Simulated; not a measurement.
# How fast states decay through NaLaS2, part 2 of 2

How good a tunnel barrier is NaLaS2, and along which direction does it leak most?

PBE DFT, plane waves, PAW files (the session's first sound run).

So far, decay constant at the filling level, zone centre (Å⁻¹): step 3 (decaying states in the gap, plane (101)) 0.282; step 5 (plane (001)) 0.290.

### 6. Band edges at another level

The geometry of step 2 again, with the functional changed.

Total energies of two functionals don't compare.

This step: PBEsol DFT, plane waves, PAW files.

The edges again with PBEsol, at the same atoms.

File input.yaml:

```yaml
crystal:
  lattice:
    - [2.1085211027, 1.2173552262, 6.6171558455]
    - [-2.1085211027, 1.2173552262, 6.6171558455]
    - [0.0, -2.4347104525, 6.6171558455]
  atoms:
    - { symbol: Na, position: [0.5, 0.5, 0.5] }
    - { symbol: La, position: [0.0, 0.0, 0.0] }
    - { symbol: S, position: [0.74563191, 0.74563191, 0.74563191] }
    - { symbol: S, position: [0.25436809, 0.25436809, 0.25436809] }
kpoints:
  mp_grid: { grid: [6, 6, 6] }
  band_path: { path: [VBM, CBM], npoints: 30 }
scf:
  occupations: { method: fixed }
hamiltonian:
  xc: pbesol
output:
  eigenvalues: true
```

Started as:

```bash
dft run input.yaml --threads 2 --pin off --max-ram 4096MiB --backend cpu --events-out ev --progress --plain --runs-dir out
```

Wall time 8.5 s (2 threads of Intel Xeon Platinum 8488C (Sapphire Rapids), shared host); peak memory 0.43 GiB.

This step gave:

```
free energy        : -9414.3475 eV
Fermi energy       : 5.218 eV
gap on the k-mesh  : 2.458 eV
gap on path        : 2.447 eV, by band count; negative where bands overlap
direct gap on path : 2.859 eV
```

The electronic bands at the labelled points (eV, zero at the Fermi level (highest filled level under fixed occupations); v1 is the highest filled band, c1 the lowest empty one):

| point | v4 | v3 | v2 | v1 | c1 | c2 | c3 | c4 |
| --- | --- | --- | --- | --- | --- | --- | --- | --- |
| VBM | -1.39 | -0.60 | -0.24 | 0.01 | 3.28 | 3.66 | 3.80 | 3.84 |
| halfway | -1.39 | -1.19 | -0.40 | -0.22 | 2.96 | 3.60 | 3.68 | 3.77 |
| CBM | -1.21 | -0.86 | -0.44 | -0.40 | 2.46 | 3.58 | 3.67 | 3.79 |

The searched edges give 2.45 eV, against 2.46 eV on the mesh.

### 7. Complex bands at another level

This step: PBEsol DFT, plane waves, PAW files; complex bands by layer matching along the plane's normal.

The complex bands at that level, over its own gap, at (0, 0) and (0, -0.5).

File input.yaml:

```yaml
crystal:
  lattice:
    - [4.2170422054, 0.0, 0.0]
    - [-2.1085211027, 6.7282022287, 0.0]
    - [2.1085211027, 0.6607799661, 3.591789743]
  atoms:
    - { symbol: Na, position: [0.0, 0.5, 0.5] }
    - { symbol: La, position: [0.0, 0.0, 0.0] }
    - { symbol: S, position: [0.50873618, 0.76310427, 0.74563191] }
    - { symbol: S, position: [0.49126382, 0.23689573, 0.25436809] }
kpoints:
  mp_grid: { grid: [7, 7, 7] }
scf:
  occupations: { method: fixed }
hamiltonian:
  xc: pbesol
output:
  eigenvalues: true
  transmission:
    leads: [[0, 0]]
    kpoints: [[0.0, 0.0], [0.0, -0.5]]
    e_range: [-1.0, 3.45]
    de: 0.11
```

Elapsed: 35 s, on 2 threads; peak memory 0.81 GiB.

This step gave:

| Property | Result |
| --- | --- |
| free energy | -9414.3478 eV |
| gap on the k-mesh | 2.504 eV |
| level to which the leads are filled | 1.252 eV from the Fermi level |
| decay constant at the filling level, zone centre | 0.2687 Å⁻¹ |
| decay constant at the filling level, slowest listed point | 0.2687 Å⁻¹ |

K parallel (0, 0); values up to 1.5 1/Å, a degenerate pair printed once or twice; energies at which all values exceed this have no row. Im kz of the slowest decaying states against energy, zero at the highest filled level on the SCF mesh:

| energy (eV) | decay 1 (Å⁻¹) | decay 2 (Å⁻¹) | decay 3 (Å⁻¹) | decay 4 (Å⁻¹) |
| --- | --- | --- | --- | --- |
| -1.00 | 0.319 | 0.329 | 0.747 | 1.17 |
| -0.78 | 0.0823 | 0.332 | 0.342 | 0.740 |
| -0.67 | 0.0801 | 0.330 | 0.331 | 0.737 |
| -0.45 | 0.263 | 0.309 | 0.731 | 1.10 |
| -0.34 | 0.0999 | 0.161 | 0.287 | 0.728 |
| -0.12 | 0.180 | 0.203 | 0.343 | 0.723 |
| -0.01 | 0.0645 | 0.0772 | 0.166 | 0.234 |
| 0.10 | 0.123 | 0.187 | 0.253 | 0.259 |
| 0.21 | 0.154 | 0.237 | 0.280 | 0.305 |
| 0.43 | 0.196 | 0.296 | 0.315 | 0.369 |
| 0.54 | 0.212 | 0.316 | 0.329 | 0.390 |
| 0.76 | 0.237 | 0.346 | 0.354 | 0.422 |
| 0.98 | 0.255 | 0.366 | 0.375 | 0.442 |
| 1.09 | 0.263 | 0.374 | 0.384 | 0.449 |
| 1.31 | 0.274 | 0.385 | 0.399 | 0.459 |
| 1.42 | 0.278 | 0.389 | 0.406 | 0.462 |
| 1.64 | 0.283 | 0.394 | 0.418 | 0.464 |
| 1.86 | 0.286 | 0.395 | 0.427 | 0.461 |
| 1.97 | 0.286 | 0.393 | 0.431 | 0.459 |
| 2.19 | 0.284 | 0.388 | 0.435 | 0.451 |
| 2.30 | 0.282 | 0.383 | 0.435 | 0.446 |
| 2.52 | 0.275 | 0.367 | 0.428 | 0.432 |
| 2.74 | 0.266 | 0.341 | 0.405 | 0.414 |
| 2.85 | 0.259 | 0.322 | 0.382 | 0.404 |
| 3.07 | 0.244 | 0.277 | 0.287 | 0.379 |
| 3.18 | 0.234 | 0.297 | 0.339 | 0.365 |
| 3.40 | 0.210 | 0.279 | 0.331 | 0.336 |

K parallel (0, -0.5); values up to 1.5 1/Å, a degenerate pair printed once or twice; energies at which all values exceed this have no row. The Im kz of the slowest decaying states by energy, zero at the highest filled level on the SCF mesh:

| energy (eV) | decay 1 (Å⁻¹) | decay 2 (Å⁻¹) | decay 3 (Å⁻¹) | decay 4 (Å⁻¹) |
| --- | --- | --- | --- | --- |
| -1.00 | 0.0804 | 0.101 | 0.288 | 0.845 |
| -0.78 | 0.312 | 0.819 | 1.01 | 1.09 |
| -0.56 | 0.0408 | 0.122 | 0.246 | 0.793 |
| -0.34 | 0.193 | 0.354 | 0.768 | 0.891 |
| -0.12 | 0.0923 | 0.0975 | 0.178 | 0.300 |
| -0.01 | 0.142 | 0.161 | 0.266 | 0.330 |
| 0.10 | 0.176 | 0.201 | 0.320 | 0.354 |
| 0.32 | 0.222 | 0.257 | 0.388 | 0.389 |
| 0.54 | 0.255 | 0.296 | 0.410 | 0.431 |
| 0.76 | 0.279 | 0.326 | 0.422 | 0.459 |
| 0.98 | 0.298 | 0.350 | 0.427 | 0.477 |
| 1.20 | 0.312 | 0.371 | 0.424 | 0.488 |
| 1.42 | 0.323 | 0.390 | 0.413 | 0.494 |
| 1.64 | 0.330 | 0.393 | 0.413 | 0.495 |
| 1.86 | 0.335 | 0.361 | 0.434 | 0.450 |
| 2.08 | 0.309 | 0.337 | 0.420 | 0.432 |
| 2.30 | 0.216 | 0.336 | 0.401 | 0.413 |
| 2.52 | 0.333 | 0.378 | 0.393 | 0.461 |
| 2.74 | 0.328 | 0.351 | 0.373 | 0.444 |
| 2.96 | 0.320 | 0.324 | 0.347 | 0.423 |
| 3.18 | 0.302 | 0.306 | 0.309 | 0.397 |
| 3.40 | 0.222 | 0.281 | 0.295 | 0.369 |

At the listed wavevectors the last open channel is at -0.12 eV and the next at +2.52 eV on the grid. At +1.20 eV, the grid energy nearest the filling level (the middle of the gap on the SCF mesh), the slowest state at the listed wavevectors decays with κ = 0.269 Å⁻¹, its amplitude falling by e over 3.7 Å; the first such run, plane (101), gave 0.282 Å⁻¹ over as many of its listed wavevectors.

### 8. Summary of results

```
band gap                                         : 2.56 eV
least decay constant at mid-gap, normal to (101) : 0.282 Å⁻¹
least decay constant at mid-gap, normal to (001) : 0.290 Å⁻¹
least decay constant on a mesh, normal to (101)  : 0.281 Å⁻¹
least decay constant, PBEsol                     : 0.269 Å⁻¹
```

In words: With PBE, the slowest decay at the wavevectors tried is κ = 0.282 Å⁻¹, normal to (101). Through such a film the transmission near mid-gap falls as exp(−2κd), a factor of ten every 4.1 Å. The directions tried decay at nearly the same rate. A free electron under a barrier of half the gap would need a mass of 0.24 mₑ to decay at this rate. With PBEsol the gap goes from 2.56 to 2.45 eV and the decay constant, over the first 2 listed wavevectors, from 0.282 to 0.269 Å⁻¹. A semilocal functional narrows gaps, so real decay constants are likely larger.

[Logs are printed without paths, hosts, clocks, repeated set-up lines and the standing remarks that a program may print on its own settings, such as how far it seeks lower states.]

[Hosts, paths, dates, database ids (printed as entryN), source tags and the programs' standing remarks are cut or masked in the printed files.]
